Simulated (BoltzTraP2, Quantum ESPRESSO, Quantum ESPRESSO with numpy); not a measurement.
# K2Te: deformation potentials from strained cells, part 2 of 2

Wanted: volume and shear deformation potentials of K2Te, with elastic constants from the same runs. The cell was relaxed beforehand at this level; its volume lies 9.9 % under that of the starting entry.

Quantum ESPRESSO 7.5; DFT LDA, scalar-relativistic, plane waves, GBRV ultrasoft pseudopotentials.

So far. Step 10 (Ground state of the strained cell: along z, -1 %): The run ends at a pressure of -0.15 GPa.

The database entry behind the starting cell differs from later determinations by our own check (0.1 to 0.3 % short, probably kX units), so it need not match the best structure at ambient conditions.

## (14) Ground state of the strained cell: shear along [111], -1 %

The cell differs from the one that the last finished run ended in (a 5.624 → 5.512 Å, b 5.624 → 5.512 Å, c 5.624 → 5.512 Å, α 58.7 → 61.3°, β 58.7 → 61.3°, γ 58.7 → 61.3°).

relax.in

```
&control
   calculation = 'relax'
   prefix = 'x'
   outdir = './tmp'
   pseudo_dir = './pseudo'
   tprnfor = .true.
   tstress = .true.
   forc_conv_thr = 2.0d-05
   etot_conv_thr = 1.0d-07
   nstep = 40
/
&system
   ibrav = 0
   nat = 3
   ntyp = 2
   ecutwfc = 40.0
   ecutrho = 240.0
   occupations = 'fixed'
   nbnd = 14
/
&electrons
   conv_thr = 1.0d-10
   mixing_beta = 0.7
   electron_maxstep = 100
/
&ions
/
ATOMIC_SPECIES
 K      39.0983  K.upf
 Te    127.6000  Te.upf
CELL_PARAMETERS angstrom
    -0.078734445    3.897355006    3.897355006
     3.897355006   -0.078734445    3.897355006
     3.897355006    3.897355006   -0.078734445
ATOMIC_POSITIONS crystal
 K      0.250000000   0.250000000   0.250000000
 K      0.750000000   0.750000000   0.750000000
 Te     0.000000000   0.000000000   0.000000000
K_POINTS automatic
 4 4 4 0 0 0
```

Started as:

```
$ OMP_NUM_THREADS=1 mpirun -n 4 pw.x -nk 4 -in relax.in > relax.out
```

Elapsed: 41 s, on 4 MPI ranks of Arm Neoverse V2, shared host; peak memory 0.21 GiB.

The relaxation ends 1.0 meV an atom lower, with a largest force of 3.1e-4 eV/Å.

## (15) Strained cell: shear along [111], -1 %

bands.in

```
&control
  verbosity = 'high'
   calculation = 'bands'
   prefix = 'x'
   outdir = './tmp'
   pseudo_dir = './pseudo'
/
&system
  nbnd = 18
   ibrav = 0
   nat = 3
   ntyp = 2
   ecutwfc = 40.0
   ecutrho = 240.0
   occupations = 'fixed'
/
&electrons
  diago_full_acc = .true.
  diago_thr_init = 1.0d-9
   conv_thr = 1.0d-10
   mixing_beta = 0.7
   electron_maxstep = 100
/
ATOMIC_SPECIES
 K      39.0983  K.upf
 Te    127.6000  Te.upf
CELL_PARAMETERS angstrom
    -0.078734445    3.897355006    3.897355006
     3.897355006   -0.078734445    3.897355006
     3.897355006    3.897355006   -0.078734445
ATOMIC_POSITIONS crystal
 K      0.252701018   0.252701018   0.252701018
 K      0.747298982   0.747298982   0.747298982
 Te     0.000000000   0.000000000   0.000000000
K_POINTS crystal
 7
   0.000000000  0.000000000  0.000000000 1
   0.000000000 -0.365011137  0.365011137 1
  -0.365011137  0.000000000  0.365011137 1
  -0.365011137  0.365011137  0.000000000 1
  -0.365011137  0.269977726 -0.365011137 1
  -0.365011137 -0.365011137  0.269977726 1
   0.269977726 -0.365011137 -0.365011137 1
```

Started as:

```
$ OMP_NUM_THREADS=1 mpirun -n 4 pw.x -nk 4 -in bands.in > bands.out
```

The job ended after 3.8 s (4 MPI ranks; peak memory 0.21 GiB; 15 s of CPU time).

From the highest filled level of the list; bands 1 to 12 are filled. Levels at the listed points:

```csv
k1,k2,k3,band 10 (eV),band 11 (eV),band 12 (eV),band 13 (eV),band 14 (eV),band 15 (eV)
0,0,0,-0.162,-0.162,-0.0927,2.159,4.824,4.824
0,-0.365,0.365,-0.7013,-0.3797,0,3.275,4.626,5.787
-0.365,0,0.365,-0.7013,-0.3797,0,3.275,4.626,5.787
-0.365,0.365,0,-0.7013,-0.3797,0,3.275,4.626,5.787
-0.365,0.27,-0.365,-0.6945,-0.3558,-0.045,3.288,4.647,5.675
-0.365,-0.365,0.27,-0.6945,-0.3558,-0.045,3.288,4.647,5.675
0.27,-0.365,-0.365,-0.6945,-0.3558,-0.045,3.288,4.647,5.675
```

## (16) Deformation potentials

Levels of different cells share no zero. Differences between bands need none; single edges are taken against the potential at the nuclei and a deep semicore band.

This step: DFT LDA, scalar-relativistic, plane waves, GBRV ultrasoft pseudopotentials (Quantum ESPRESSO with numpy post-processing).

This step gave:

```yaml
bulk_modulus: 17.7 GPa
conduction_volume_potential: -0.496 eV, from the deepest semicore band
valence_volume_potential: 1.637 eV, from the deepest semicore band
c11: 27.6 GPa
c12: 12.6 GPa
c44: 7.4 GPa
effective_acoustic_potentials: 0.5 eV, electrons, as the scattering model takes them: the volume part, with a shear part where a uniaxial potential or b and d were obtained; below cubic symmetry the r.m.s. over the strain directions that were run, each counted once
volume_deformation_potential_of_the_gap: -2.133 eV, dE_gap/dlnV
pressure_coefficient_of_the_gap: 120.7 meV/GPa
```

Central differences at +-0.01; hydro per unit volume strain; trig: xy = yz = xz; mean over a degenerate set; potential at the nuclei: smooth potential under a Gaussian of 0.2 Å, mean over atoms; neither reference gives absolute potentials. Deformation, by row:

```csv
strain,band,point,kx (Å⁻¹),ky (Å⁻¹),kz (Å⁻¹),"dE/d(strain), from the electrostatic potential at the nuclei (eV)",the same from the deepest semicore band (eV),lowest branch less the mean (eV),highest branch less the mean (eV)
hydro,conduction,Γ,0,0,0,-0.542,-0.496,-,-
hydro,valence,Γ-K 0.97,0,0.583,-0.583,1.591,1.637,-,-
zz,conduction,Γ,0,0,0,-0.543,-0.497,-,-
zz,valence,Γ-K 0.97,0,0.583,-0.583,1.013,1.059,-,-
zz,valence,Γ-K 0.97,0.583,-0.583,0,2.745,2.791,-,-
trig,conduction,Γ,0,0,0,-0.018,-0.018,-,-
trig,valence,Γ-K 0.97,0,0.583,-0.583,-2.244,-2.244,-,-
trig,valence,Γ-K 0.97,-0.583,0,-0.583,2.218,2.218,-,-
```

One per cent more volume, by uniform scaling, moves the gap of 2.19 eV by -21 meV.

## (17) What came out

```
bulk modulus                            : 17.7 GPa
conduction volume potential             : -0.496 eV, from the deepest semicore band
valence volume potential                : 1.637 eV, from the deepest semicore band
C11                                     : 27.6 GPa
C12                                     : 12.6 GPa
C44                                     : 7.4 GPa
effective acoustic potentials           : 0.5 eV, electrons, as the scattering model takes them: the volume part, with a shear part where a uniaxial potential or b and d were obtained; below cubic symmetry the r.m.s. over the strain directions that were run, each counted once
volume deformation potential of the gap : -2.133 eV, dE_gap/dlnV
pressure coefficient of the gap         : 120.7 meV/GPa
```

**Reading.** The gap changes by -2.13 eV per unit of uniform volume strain, and by 121 meV per GPa of hydrostatic pressure. Uniform shrinking of the cell opens the gap. Differences between bands need no reference. Shifts of a single edge depend on the reference, and neither one used here is absolute. Spin–orbit coupling is left out, which can shift and split bands of the heavier elements. A valley off the symmetry points is so flat that its masses mean little at room temperature.

[Launcher and loader lines and one remark on files are left out of these logs.]

[Logs are printed without paths, hosts, clocks, repeated set-up lines and the standing remarks that a program may print on its own settings, such as how far it seeks lower states.]

[Hosts, paths, dates, database ids (printed as entryN), source tags and the programs' standing remarks are cut or masked in the printed files.]
